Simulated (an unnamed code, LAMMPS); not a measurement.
## Glassy 83P2O5-8BaO-8K2O (mol %) (75 atoms): where an added charge goes

Does an extra electron or hole in glassy 83P2O5-8BaO-8K2O (mol %) (75 atoms) stay spread out, or do the atoms trap it?

Program: the unnamed code. Level of theory: Kohn-Sham DFT, PBE, PAW (set soft_2), plane waves. Results are calculated unless marked as measured.

## Step 1: Starting point

The cell holds 75 atoms: 20 P, 1 Ba, 2 K and 52 O. Its edges and angles: a = 10.084 Å, b = 10.084 Å, c = 10.084 Å, α = 90.0°, β = 90.0°, γ = 90.0°. 75 atoms (20 P, 1 Ba, 2 K, 52 O) placed at random at 2.53 g/cm³, melted at 4000 K for 10 ps at fixed volume with the Morse and Coulomb pair potential with partial charges (Pedone, Malavasi, Menziani, Cormack and Segre, J. Phys. Chem. B 110, 11780 (2006)). Quenched from 4000 K to 300 K at 20 K/ps and fixed volume, held 10 ps at zero pressure.

What the set-up can't give: The quench rate of 20 K/ps far exceeds what a furnace or splat quench reaches, so expect more defects and frozen-in strain than in a real sample. The network of bonds at the start is that of the classical potential that made the cell, and needn't be the one that DFT or experiment would give. Only the Γ point is sampled, in a cell whose shortest periodic width is 10 Å. No spin–orbit coupling is included, so levels derived from the heavy atoms are approximate.

## Step 2: Single point at the start

A single point comes first, to see the forces before anything moves.

Input file input.yaml:

```yaml
crystal:
  lattice:
    - [10.08436, 0.0, 0.0]
    - [0.0, 10.08436, 0.0]
    - [0.0, 0.0, 10.08436]
  atoms:
    - { symbol: P, position: [0.08775, 0.40423, 0.7772] }
    - { symbol: P, position: [0.46145, 0.60592, 0.04944] }
    - { symbol: P, position: [0.54, 0.35978, 0.23782] }
    - { symbol: P, position: [0.49528, 0.42445, 0.53399] }
    - { symbol: P, position: [0.38893, 0.39016, 0.83229] }
    - { symbol: P, position: [0.4051, 0.08734, 0.19509] }
    - { symbol: P, position: [0.54927, 0.73177, 0.54829] }
    - { symbol: P, position: [0.9113, 0.58448, 0.18806] }
    - { symbol: P, position: [0.97359, 0.15835, 0.43737] }
    - { symbol: P, position: [0.48088, 0.09862, 0.89799] }
    - { symbol: P, position: [0.39372, 0.80969, 0.8233] }
    - { symbol: P, position: [0.82061, 0.78315, 0.6955] }
    - { symbol: P, position: [0.76788, 0.57265, 0.91452] }
    - { symbol: P, position: [0.52168, 0.1322, 0.58706] }
    - { symbol: P, position: [0.07009, 0.32773, 0.19268] }
    - { symbol: P, position: [0.23053, 0.06218, 0.57062] }
    - { symbol: P, position: [0.24921, 0.78436, 0.44766] }
    - { symbol: P, position: [0.18925, 0.73092, 0.16] }
    - { symbol: P, position: [0.0321, 0.60138, 0.5499] }
    - { symbol: P, position: [0.66257, 0.76063, 0.25618] }
    - { symbol: Ba, position: [0.83123, 0.09483, 0.1128] }
    - { symbol: K, position: [0.07353, 0.03374, 0.91759] }
    - { symbol: K, position: [0.78558, 0.21078, 0.75403] }
    - { symbol: O, position: [0.97234, 0.57344, 0.4172] }
    - { symbol: O, position: [0.93408, 0.02409, 0.38689] }
    - { symbol: O, position: [0.61238, 0.75412, 0.39983] }
    - { symbol: O, position: [0.04859, 0.49011, 0.8955] }
    - { symbol: O, position: [0.48056, 0.47235, 0.15175] }
    - { symbol: O, position: [0.23354, 0.05726, 0.7141] }
    - { symbol: O, position: [0.47308, 0.22333, 0.23686] }
    - { symbol: O, position: [0.5239, 0.12758, 0.73599] }
    - { symbol: O, position: [0.47342, 0.96535, 0.24044] }
    - { symbol: O, position: [0.87842, 0.9155, 0.72291] }
    - { symbol: O, position: [0.55311, 0.69556, 0.16337] }
    - { symbol: O, position: [0.04337, 0.66983, 0.18258] }
    - { symbol: O, position: [0.96719, 0.44065, 0.19161] }
    - { symbol: O, position: [0.46895, 0.42763, 0.71067] }
    - { symbol: O, position: [0.7868, 0.66106, 0.2498] }
    - { symbol: O, position: [0.06526, 0.49865, 0.65129] }
    - { symbol: O, position: [0.10536, 0.13078, 0.51545] }
    - { symbol: O, position: [0.25964, 0.76467, 0.78426] }
    - { symbol: O, position: [0.84753, 0.58934, 0.04375] }
    - { symbol: O, position: [0.23841, 0.38109, 0.79232] }
    - { symbol: O, position: [0.1712, 0.8367, 0.06197] }
    - { symbol: O, position: [0.53436, 0.41757, 0.37955] }
    - { symbol: O, position: [0.58822, 0.01472, 0.53154] }
    - { symbol: O, position: [0.02482, 0.27872, 0.75246] }
    - { symbol: O, position: [0.3029, 0.64729, 0.11287] }
    - { symbol: O, position: [0.42933, 0.95219, 0.85528] }
    - { symbol: O, position: [0.02197, 0.24074, 0.3162] }
    - { symbol: O, position: [0.39534, 0.75675, 0.48135] }
    - { symbol: O, position: [0.04549, 0.24256, 0.07258] }
    - { symbol: O, position: [0.47445, 0.76999, 0.69398] }
    - { symbol: O, position: [0.68251, 0.3363, 0.19749] }
    - { symbol: O, position: [0.22326, 0.9187, 0.51758] }
    - { symbol: O, position: [0.86812, 0.23499, 0.50761] }
    - { symbol: O, position: [0.79164, 0.46375, 0.82114] }
    - { symbol: O, position: [0.37434, 0.11777, 0.54727] }
    - { symbol: O, position: [0.22046, 0.78186, 0.30197] }
    - { symbol: O, position: [0.34767, 0.41724, 0.51037] }
    - { symbol: O, position: [0.44929, 0.72988, 0.94063] }
    - { symbol: O, position: [0.2691, 0.09074, 0.25089] }
    - { symbol: O, position: [0.62937, 0.5656, 0.96859] }
    - { symbol: O, position: [0.62098, 0.10436, 0.94832] }
    - { symbol: O, position: [0.72188, 0.87235, 0.18355] }
    - { symbol: O, position: [0.4048, 0.50355, 0.9319] }
    - { symbol: O, position: [0.54528, 0.57398, 0.55117] }
    - { symbol: O, position: [0.15957, 0.68309, 0.51365] }
    - { symbol: O, position: [0.78986, 0.703, 0.82622] }
    - { symbol: O, position: [0.42531, 0.25806, 0.89044] }
    - { symbol: O, position: [0.20071, 0.38583, 0.21888] }
    - { symbol: O, position: [0.92588, 0.69422, 0.62137] }
    - { symbol: O, position: [0.68964, 0.77045, 0.61964] }
    - { symbol: O, position: [0.41281, 0.09269, 0.04422] }
    - { symbol: O, position: [0.55171, 0.27748, 0.54957] }
kpoints:
  mp_grid: { grid: [1, 1, 1] }
hamiltonian:
  xc: pbe
scf:
  occupations: { method: fixed }
output:
  forces: true
```

Command:

```
dft run input.yaml --threads 4 --pin off --max-ram 8192MiB --backend cpu --events-out ev --progress --plain --runs-dir out
```

Numbers of over 12 decimals in the logs are rounded to 6 here.

Output:

```text
Engine: dft, x86_64-unknown-linux-gnu
Pseudopotentials: kind: paw
Pseudopotential: P, paw, valence charge 5, recommended cutoff 420 eV (normal), P.paw
Pseudopotential: Ba, paw, valence charge 10, recommended cutoff 420 eV (normal), Ba.paw
Pseudopotential: K, paw, valence charge 9, recommended cutoff 420 eV (normal), K.paw
Pseudopotential: O, paw, valence charge 6, recommended cutoff 420 eV (normal), O.paw
Functional definition: PBE
  parameter kappa = 0.804
  parameter beta = 0.066725
  exchange = pbe_x(kappa = kappa, mu = beta*pi^2/3)
  correlation = pbe_c(beta = beta)
Crystal: 75 atoms, lattice volume = 1025.522 Å³
Basis set: ecut = 420 eV, 20005 PW (Γ), exchange–correlation on 144×144×144 points (8 copies of the dense FFT grid, shifted against one another)
Bands: 295, of which v1, the nominal top of the filled ones, is band 220 counted from 1 (219 counted from 0)
Symmetry: 1 space group operations
Space group: P1 (ITA 1), of the structure as read, at distance tolerance 1.0e-4 Å
k-points: 1
Non-local potential: P, projectors of the file, l = 0: 2, l = 1: 2, l = 2: 2
Non-local potential: Ba, projectors of the file, l = 0: 3, l = 1: 2, l = 2: 2, l = 3: 2
Non-local potential: K, projectors of the file, l = 0: 3, l = 1: 2, l = 2: 2
Non-local potential: O, projectors of the file, l = 0: 2, l = 1: 2, l = 2: 1
PAW form: soft (Blöchl's): semilocal exchange-correlation on the pseudo side does not see the compensation charge
PAW one-centre angular grid: P, 110 points (default); XC on 64 Gauss nodes
PAW one-centre angular grid: Ba, 194 points (default); XC on 64 Gauss nodes
PAW one-centre angular grid: K, 110 points (default); XC on 64 Gauss nodes
PAW one-centre angular grid: O, 110 points (default); XC on 64 Gauss nodes
Initial density: superposition of atomic densities (neutral atoms: chi_scale 0, normalization atom), corrected by the library's trained network
Initial wavefunctions: pseudopotential atomic-orbital guess
Functional: x = pbe(κ = 0.804, μ = 0.219515), c = pbe(β = 0.066725)
SCF iter   1: F=—  HF=-53649.016249 eV  |F-HF|=—  |Δ(HF+E_count)|=         —  Δρ=8.56e-3  dr2=1.12e0  ethr=1.77e-3  ⟨swp⟩=7.0  Hψ=1094  notcnv=0  defer=73
preconditioner: auto → Resta (q_TF=auto, 2.369 Å⁻¹)  ε∞=3.1  [insulator: Δε(μ)=1.128 eV  Ē_g=16.657 eV  n_scr=250 (ndim 8)  ℏωp=24.2 eV  f_vac=0.188  ε∞_Penn≈3.1]
SCF iter   2: F=—  HF=-53648.742260 eV  |F-HF|=—  |Δ(HF+E_count)|=   2.74e-1  Δρ=4.55e-3  dr2=2.10e-1  ethr=2.56e-4  ⟨swp⟩=3.0  Hψ=490  notcnv=0  defer=73
SCF iter   3: F=—  HF=-53648.692961 eV  |F-HF|=—  |Δ(HF+E_count)|=   4.93e-2  Δρ=1.72e-3  dr2=5.59e-2  ethr=4.77e-5  ⟨swp⟩=3.0  Hψ=411  notcnv=0  defer=64
automatic band count: iteration 3 solves 286 bands in place of 295: the levels show a gap, and the empty bands left out lie too high to hold charge; the band table lists the bands solved (type scf.n_extra_bands for more)
SCF iter   4: F=—  HF=-53648.686610 eV  |F-HF|=—  |Δ(HF+E_count)|=   6.35e-3  Δρ=4.43e-3  dr2=3.27e-1  ethr=1.27e-5  ⟨swp⟩=3.0  Hψ=417  notcnv=0  defer=64  recentre
SCF iter   5: F=—  HF=-53648.686388 eV  |F-HF|=—  |Δ(HF+E_count)|=   2.22e-4  Δρ=1.85e-3  dr2=4.56e-2  ethr=1.27e-5  ⟨swp⟩=3.0  Hψ=495  notcnv=0  defer=64
SCF iter   6: F=—  HF=-53648.680173 eV  |F-HF|=—  |Δ(HF+E_count)|=   6.21e-3  Δρ=7.72e-4  dr2=1.29e-2  ethr=1.04e-5  ⟨swp⟩=2.0  Hψ=395  notcnv=0  defer=64
SCF iter   7: F=—  HF=-53648.679259 eV  |F-HF|=—  |Δ(HF+E_count)|=   9.14e-4  Δρ=7.02e-4  dr2=8.42e-3  ethr=2.92e-6  ⟨swp⟩=3.0  Hψ=266  notcnv=0  defer=64
SCF iter   8: F=—  HF=-53648.678480 eV  |F-HF|=—  |Δ(HF+E_count)|=   7.79e-4  Δρ=3.40e-4  dr2=2.07e-3  ethr=1.91e-6  ⟨swp⟩=2.0  Hψ=306  notcnv=0  defer=64
SCF iter   9: F=—  HF=-53648.678327 eV  |F-HF|=—  |Δ(HF+E_count)|=   1.53e-4  Δρ=2.09e-4  dr2=7.99e-4  ethr=4.70e-7  ⟨swp⟩=2.0  Hψ=316  notcnv=0  defer=64
SCF iter  10: F=—  HF=-53648.678239 eV  |F-HF|=—  |Δ(HF+E_count)|=   8.85e-5  Δρ=4.91e-5  dr2=4.51e-5  ethr=1.82e-7  ⟨swp⟩=2.0  Hψ=246  notcnv=0  defer=64
SCF iter  11: F=—  HF=-53648.679798 eV  |F-HF|=—  |Δ(HF+E_count)|=   1.56e-3  Δρ=8.54e-6  dr2=5.69e-7  ethr=1.02e-8  ⟨swp⟩=3.0  Hψ=368  notcnv=0  defer=64
SCF iter  12: F=—  HF=-53648.679798 eV  |F-HF|=—  |Δ(HF+E_count)|=   2.05e-8  Δρ=3.77e-6  dr2=1.64e-7  ethr=1.29e-10  ⟨swp⟩=3.0  Hψ=488  notcnv=0  defer=64
SCF iter  13: F=-53648.679798 eV  HF=-53648.679798 eV  |F-HF|=2.61e-8  |Δ(HF+E_count)|=   1.15e-8  Δρ=1.76e-6  dr2=4.46e-8  ethr=2.27e-11  ⟨swp⟩=6.0  Hψ=894  notcnv=0
SCF 1 converged in 13 iterations: F = -53648.679798 eV  dr2 = 4.46e-8
  greatest PAW one-centre occupation: 0.988 electrons in one spin orbital (limit 2), on the K atom at site 22 (counted from 0), in its partial waves of l = 0
SCF converged after 13 iterations
Free energy (F): -53648.679798 eV
Harris-Foulkes:  -53648.679798 eV  (|F-HF|=2.61e-8)
Internal energy: -53648.679798 eV  (E = F + TS)
E sigma→0 (E₀):  -53648.679798 eV
Fermi energy:    4.757438 eV
--- Per-component energies (eV) ---
  E_band       = -2430.936114
  E_kinetic    = 11512.665437
  E_local      = -32101.419756  (includes V_loc(G=0)·N_el)
  E_nonlocal   = 3187.288423
  E_hartree    = 11872.884605
  E_xc         = -5540.563686
  E_vxc        = -6624.290816  (∫ρ·V_xc dr)
  E_paw        = -26435.460464  (= ΣΔE_a)
  E_vpaw       = -2151.083009  (= ΣTr[D̂ρ^β])
  E_aug_tail   = 0.132432  (compensation charges beyond the density's cutoff)
  E_ewald      = -16144.206789
  E_smearing   = -0.000000  (= −TS)
  E_closure    = 0.000000  (closes the sum)
  Σ components = -53648.679798   (vs F -53648.679798, Δ=0.00e0)
--- Forces (eV/Å), atoms counted from 1 ---
  atom   1  P     -2.39852035     3.08723464     5.93567194
  atom   2  P      2.19869489    -1.01256150     0.13314478
  atom   3  P      3.63152122     0.11522933    -0.46508654
  atom   4  P     -7.77112948    -0.65694351    -1.02893619
  atom   5  P     -1.08127433     1.53075743    -1.97806495
  atom   6  P     -2.16997598    -2.34020701     2.67674184
  atom   7  P     -1.43017609    -0.99532045     2.19868784
  atom   8  P      0.16605805    -0.29539420    -1.38398523
  atom   9  P     -3.85062184    -0.96349547    -0.95821787
  atom  10  P      2.24869255     1.11574666     1.48889267
  atom  11  P     -2.57205697    -2.66697502    -1.82437526
  atom  12  P      1.90007721     0.29698427     1.50395724
  atom  13  P     -1.13006795    -1.61156332    -2.24594945
  atom  14  P     -0.44800925    -2.24741287    -0.89873142
[...]
atom  74  O     -1.73764372    -0.14252009    -3.66573428
  atom  75  O      2.88762791    -0.77787866     0.30193053
  max |Σ_I F_I| component: 1.14e-4 eV/Å
```

Run time: 6.8 s. Hardware: 4 threads of Intel Xeon Platinum 8488C (Sapphire Rapids), shared host; peak memory 1.2 GiB; 22 s of CPU time.

Reading the cycles: dr2 is the Hartree energy of the density residual (eV), the measure of convergence; HF is the Harris–Foulkes estimate of the energy, which meets the free energy F at convergence.

The r.m.s. force at the start is 1.7 eV/Å.

(Continued in part 2 of 6.)

[Logs are printed without paths, hosts, clocks, repeated set-up lines and the standing remarks that a program may print on its own settings, such as how far it seeks lower states.]

[Hosts, paths, dates, database ids (printed as entryN), source tags and the programs' standing remarks are cut or masked in the printed files.]
